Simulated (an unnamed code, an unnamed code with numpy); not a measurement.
# Strain and the band edges of TiO2, part 2 of 2

Aim: how do the band edges of TiO2 move and split under small strains? The cell was relaxed beforehand at this level; its volume lies 1.2 % under that of the starting entry.

unnamed code; DFT PBEsol, scalar-relativistic, plane waves, PAW; PAW set soft_1.

So far. Step 5 (Strained cell: uniform, -0.5 %): The pressure is 1.39 GPa.

### 8. Strained cell: along y, +0.5 %

A stretch along y gives the potentials and stresses for that axis.

The cell differs from the one that the last finished run ended in (a 9.342 → 9.389 Å, b 2.945 → 2.960 Å).

Input file input.yaml:

```yaml
crystal:
  lattice:
    - [9.3887422199, 0.0, 0.0]
    - [0.0, 2.9601866332, 0.0]
    - [0.0, 0.0, 4.8992027628]
  atoms:
    - { symbol: Ti, position: [0.1368354903, 0.25, 0.9228663358] }
    - { symbol: Ti, position: [0.8631645097, 0.75, 0.0771336642] }
    - { symbol: Ti, position: [0.3631645097, 0.75, 0.4228663358] }
    - { symbol: Ti, position: [0.6368354903, 0.25, 0.5771336642] }
    - { symbol: O, position: [0.2662035836, 0.25, 0.6310322709] }
    - { symbol: O, position: [0.7337964164, 0.75, 0.3689677291] }
    - { symbol: O, position: [0.2337964164, 0.75, 0.1310322709] }
    - { symbol: O, position: [0.7662035836, 0.25, 0.8689677291] }
    - { symbol: O, position: [0.9720921057, 0.25, 0.2054918388] }
    - { symbol: O, position: [0.0279078943, 0.75, 0.7945081612] }
    - { symbol: O, position: [0.5279078943, 0.75, 0.7054918388] }
    - { symbol: O, position: [0.4720921057, 0.25, 0.2945081612] }
kpoints:
  mp_grid: { grid: [2, 6, 4] }
hamiltonian:
  xc: pbesol
  pseudopotentials: { kind: paw, paw: { folder: soft_1 }, xc_functional: pbe }
scf:
  occupations: { method: gaussian, width: 0.01 }
  n_extra_bands: 11
output:
  forces: true
  stress: true
  eigenvalues: true
  eigenstates:
    kpoints:
      - [0.0, -0.258478368, 0.0]
      - [0.0, -0.077011096, 0.0]
      - [0.0, -0.088618798, 0.0]
  write_potential: true
  volumetric_format: npy
basis:
  ecutwfc: 600.0
relax:
  adjacent_minimum: "off"
  f_tol: 0.002
  max_steps: 30
```

Run with:

```console
> dft run input.yaml --threads 4 --pin off --max-ram 16384MiB --backend cpu --events-out ev --progress --plain --runs-dir out
```

Numbers of over 12 decimals in the logs are rounded to 6 here.

What it wrote:

```text
[...]
Crystal: 12 atoms, lattice volume = 136.161 Å³
Basis set: ecut = 600 eV, 4553 PW (Γ), exchange–correlation on 160×48×80 points (8 copies of the dense FFT grid, shifted against one another)
Bands: 59, of which v1, the nominal top of the filled ones, is band 48 counted from 1 (47 counted from 0)
Symmetry: 8 space group operations
[...]
- { symbol: O, position: [0.266644, 0.25, 0.634237] }
    - { symbol: O, position: [0.733356, 0.750000, 0.365763] }
    - { symbol: O, position: [0.233356, 0.750000, 0.134237] }
    - { symbol: O, position: [0.766644, 0.25, 0.865763] }
    - { symbol: O, position: [0.971054, 0.25, 0.204235] }
    - { symbol: O, position: [0.028946, 0.750000, 0.795765] }
    - { symbol: O, position: [0.528946, 0.750000, 0.704235] }
    - { symbol: O, position: [0.471054, 0.25, 0.295765] }
[key lines of the parts left out:]
SCF converged after 7 iterations
Free energy (F): -14398.884521 eV
Fermi energy:    8.436363 eV
P = ⅓ Tr σ = -0.6982 GPa (-6.982 kbar)
```

Run time: 38 s. Hardware: 4 threads of Arm Neoverse V2, shared host; peak memory 0.76 GiB.

From the run's Fermi level; bands 1 to 48 are filled. Levels at the listed points:

```csv
k1,k2,k3,band 46 (eV),band 47 (eV),band 48 (eV),band 49 (eV),band 50 (eV),band 51 (eV)
0,-0.2585,0,-1.911,-1.829,-1.559,1.239,1.614,1.722
0,-0.077,0,-1.661,-1.414,-1.308,1.382,1.539,1.562
0,-0.0886,0,-1.706,-1.421,-1.308,1.383,1.531,1.56
```

### 9. Strained cell: along y, -0.5 %

The same strain reversed: the difference of the two runs gives the linear term.

The cell differs from the one that the last finished run ended in (b 2.960 → 2.931 Å).

input.yaml: that of step 8 with these lines changed.

```diff
@@ -3,3 +3,3 @@
     - [9.3887422199, 0.0, 0.0]
-    - [0.0, 2.9601866332, 0.0]
+    - [0.0, 2.9307320398, 0.0]
     - [0.0, 0.0, 4.8992027628]
```

What it wrote:

```text
[...]
Crystal: 12 atoms, lattice volume = 134.806 Å³
Basis set: ecut = 600 eV, 4485 PW (Γ), exchange–correlation on 160×48×80 points (8 copies of the dense FFT grid, shifted against one another)
Bands: 59, of which v1, the nominal top of the filled ones, is band 48 counted from 1 (47 counted from 0)
Symmetry: 8 space group operations
[...]
- { symbol: O, position: [0.265794, 0.25, 0.627828] }
    - { symbol: O, position: [0.734206, 0.75, 0.372172] }
    - { symbol: O, position: [0.234206, 0.75, 0.127828] }
    - { symbol: O, position: [0.765794, 0.25, 0.872172] }
    - { symbol: O, position: [0.973146, 0.25, 0.206754] }
    - { symbol: O, position: [0.026854, 0.75, 0.793246] }
    - { symbol: O, position: [0.526854, 0.75, 0.706754] }
    - { symbol: O, position: [0.473146, 0.25, 0.293246] }
[key lines of the parts left out:]
SCF converged after 6 iterations
Free energy (F): -14398.884358 eV
Fermi energy:    8.548465 eV
P = ⅓ Tr σ = 0.7219 GPa (7.219 kbar)
```

Elapsed: 39 s, on 4 threads; peak memory 0.76 GiB; 2.5 min of CPU time.

From the run's Fermi level; bands 1 to 48 are filled. Levels at the listed points:

```csv
k1,k2,k3,band 46 (eV),band 47 (eV),band 48 (eV),band 49 (eV),band 50 (eV),band 51 (eV)
0,-0.2585,0,-1.901,-1.82,-1.554,1.267,1.645,1.771
0,-0.077,0,-1.653,-1.406,-1.325,1.407,1.596,1.603
0,-0.0886,0,-1.698,-1.412,-1.324,1.408,1.573,1.614
```

### 10. Strained cell: along z, +0.5 %

A stretch along z gives the potentials and stresses for that axis.

The cell differs from the one that the last finished run ended in (b 2.931 → 2.945 Å, c 4.899 → 4.924 Å).

input.yaml: that of step 9 with these lines changed.

```diff
@@ -3,4 +3,4 @@
     - [9.3887422199, 0.0, 0.0]
-    - [0.0, 2.9307320398, 0.0]
-    - [0.0, 0.0, 4.8992027628]
+    - [0.0, 2.9454593365, 0.0]
+    - [0.0, 0.0, 4.9236987766]
   atoms:
```

What it wrote:

```text
[...]
Crystal: 12 atoms, lattice volume = 136.161 Å³
Basis set: ecut = 600 eV, 4557 PW (Γ), exchange–correlation on 160×48×80 points (8 copies of the dense FFT grid, shifted against one another)
Bands: 59, of which v1, the nominal top of the filled ones, is band 48 counted from 1 (47 counted from 0)
Symmetry: 8 space group operations
[...]
- { symbol: O, position: [0.266305, 0.25, 0.633135] }
    - { symbol: O, position: [0.733695, 0.750000, 0.366865] }
    - { symbol: O, position: [0.233695, 0.750000, 0.133135] }
    - { symbol: O, position: [0.766305, 0.25, 0.866865] }
    - { symbol: O, position: [0.971428, 0.25, 0.203829] }
    - { symbol: O, position: [0.028572, 0.750000, 0.796171] }
    - { symbol: O, position: [0.528572, 0.750000, 0.703829] }
    - { symbol: O, position: [0.471428, 0.25, 0.296171] }
[key lines of the parts left out:]
SCF converged after 6 iterations
Free energy (F): -14398.887128 eV
Fermi energy:    8.422603 eV
P = ⅓ Tr σ = -0.3403 GPa (-3.403 kbar)
```

The job ended after 44 s (4 threads; peak memory 0.76 GiB).

From the run's Fermi level; bands 1 to 48 are filled. Levels at the listed points:

```csv
k1,k2,k3,band 46 (eV),band 47 (eV),band 48 (eV),band 49 (eV),band 50 (eV),band 51 (eV)
0,-0.2585,0,-1.911,-1.828,-1.551,1.25,1.613,1.737
0,-0.077,0,-1.657,-1.429,-1.314,1.39,1.565,1.582
0,-0.0886,0,-1.702,-1.435,-1.313,1.39,1.551,1.584
```

### 11. Strained cell: along z, -0.5 %

The same strain reversed: the difference of the two runs gives the linear term.

The cell differs from the one that the last finished run ended in (c 4.924 → 4.875 Å).

input.yaml: that of step 10 with these lines changed.

```diff
@@ -4,3 +4,3 @@
     - [0.0, 2.9454593365, 0.0]
-    - [0.0, 0.0, 4.9236987766]
+    - [0.0, 0.0, 4.874706749]
   atoms:
```

What it wrote:

```text
[...]
Crystal: 12 atoms, lattice volume = 134.806 Å³
Basis set: ecut = 600 eV, 4517 PW (Γ), exchange–correlation on 160×48×80 points (8 copies of the dense FFT grid, shifted against one another)
Bands: 59, of which v1, the nominal top of the filled ones, is band 48 counted from 1 (47 counted from 0)
Symmetry: 8 space group operations
[...]
- { symbol: O, position: [0.266100, 0.25, 0.628741] }
    - { symbol: O, position: [0.733900, 0.750000, 0.371259] }
    - { symbol: O, position: [0.233900, 0.750000, 0.128741] }
    - { symbol: O, position: [0.766100, 0.25, 0.871259] }
    - { symbol: O, position: [0.972787, 0.25, 0.207191] }
    - { symbol: O, position: [0.027213, 0.750000, 0.792809] }
    - { symbol: O, position: [0.527213, 0.750000, 0.707191] }
    - { symbol: O, position: [0.472787, 0.25, 0.292809] }
[key lines of the parts left out:]
SCF converged after 7 iterations
Free energy (F): -14398.887120 eV
Fermi energy:    8.563423 eV
P = ⅓ Tr σ = 0.3428 GPa (3.428 kbar)
```

Wall time 45 s (4 threads); peak memory 0.75 GiB; 2.9 min of CPU time.

From the run's Fermi level; bands 1 to 48 are filled. Levels at the listed points:

```csv
k1,k2,k3,band 46 (eV),band 47 (eV),band 48 (eV),band 49 (eV),band 50 (eV),band 51 (eV)
0,-0.2585,0,-1.902,-1.821,-1.562,1.254,1.645,1.755
0,-0.077,0,-1.659,-1.392,-1.318,1.399,1.569,1.582
0,-0.0886,0,-1.704,-1.399,-1.318,1.4,1.552,1.589
```

### 12. Deformation potentials

Levels of different cells share no zero. Differences between bands need none; single edges are taken against the potential at the nuclei and a deep semicore band.

This step: DFT PBEsol, scalar-relativistic, plane waves, PAW; PAW set soft_1 (unnamed code with numpy post-processing).

This step gave:

* modulus for uniform scaling (Voigt): 93 GPa
* conduction volume potential: 0.896 eV, from the deepest semicore band
* valence volume potential: 3.124 eV, from the deepest semicore band
* longitudinal constants: 111.9, 357.3, 103.9 GPa, along x, y and z of the run's Cartesian frame, ions relaxed
* effective acoustic potentials: 1.52, 4 eV, electrons and holes, as the scattering model takes them: the volume part, with a shear part where a uniaxial potential or b and d were obtained; below cubic symmetry the r.m.s. over the strain directions that were run, each counted once
* bulk modulus: 77.8 GPa
* volume deformation potential of the gap: -2.228 eV, dE_gap/dlnV
* pressure coefficient of the gap: 19.6 meV/GPa

Central differences at +-0.005; hydro per unit volume strain; mean over a degenerate set; potential at the nuclei: smooth potential under a Gaussian of 0.2 Å, mean over atoms; neither reference gives absolute potentials. Deformation, by row:

```csv
strain,band,point,kx (Å⁻¹),ky (Å⁻¹),kz (Å⁻¹),"dE/d(strain), from the electrostatic potential at the nuclei (eV)",the same from the deepest semicore band (eV),lowest branch less the mean (eV),highest branch less the mean (eV)
hydro,conduction,Γ-Y 0.52,0,-0.551,0,-0.145,0.896,-,-
hydro,conduction,Γ-Y 0.15,0,-0.164,0,-0.052,0.988,-,-
hydro,valence,Γ-Y 0.18,0,-0.189,0,2.083,3.124,-,-
xx,conduction,Γ-Y 0.52,0,-0.551,0,-1.492,-0.731,-,-
xx,conduction,Γ-Y 0.15,0,-0.164,0,-0.871,-0.11,-,-
xx,valence,Γ-Y 0.18,0,-0.189,0,-0.041,0.721,-,-
yy,conduction,Γ-Y 0.52,0,-0.551,0,0.454,2.272,-,-
yy,conduction,Γ-Y 0.15,0,-0.164,0,0.679,2.498,-,-
yy,valence,Γ-Y 0.18,0,-0.189,0,4.809,6.628,-,-
zz,conduction,Γ-Y 0.52,0,-0.551,0,0.573,1.092,-,-
zz,conduction,Γ-Y 0.15,0,-0.164,0,0.021,0.54,-,-
zz,valence,Γ-Y 0.18,0,-0.189,0,1.35,1.868,-,-
```

One per cent more volume, by uniform scaling, moves the gap of 2.57 eV by -22 meV.

### 13. Results

| Property | Result |
| --- | --- |
| modulus for uniform scaling (Voigt) | 93 GPa |
| conduction volume potential | 0.896 eV, from the deepest semicore band |
| valence volume potential | 3.124 eV, from the deepest semicore band |
| longitudinal constants | 111.9, 357.3, 103.9 GPa, along x, y and z of the run's Cartesian frame, ions relaxed |
| effective acoustic potentials | 1.52, 4 eV, electrons and holes, as the scattering model takes them: the volume part, with a shear part where a uniaxial potential or b and d were obtained; below cubic symmetry the r.m.s. over the strain directions that were run, each counted once |
| bulk modulus | 77.8 GPa |
| volume deformation potential of the gap | -2.228 eV, dE_gap/dlnV |
| pressure coefficient of the gap | 19.6 meV/GPa |

What this shows: The gap changes by -2.23 eV per unit of uniform volume strain, and by 20 meV per GPa of hydrostatic pressure. Uniform shrinking of the cell opens the gap. Pressure strains the axes unevenly, so the pressure coefficient follows from the strain along each axis and is not the volume potential over the bulk modulus. Differences between bands need no reference. Shifts of a single edge depend on the reference, and neither one used here is absolute. The PAW files were made for PBE, whichever functional acts on the valence electrons. Below cubic symmetry pressure strains the axes unequally, so the pressure coefficient is built from the potentials along the axes and differs from −a/B.

[Launcher and loader lines and one remark on files are left out of these logs.]

[Logs are printed without paths, hosts, clocks, repeated set-up lines and the standing remarks that a program may print on its own settings, such as how far it seeks lower states.]

[Hosts, paths, dates, database ids (printed as entryN), source tags and the programs' standing remarks are cut or masked in the printed files.]
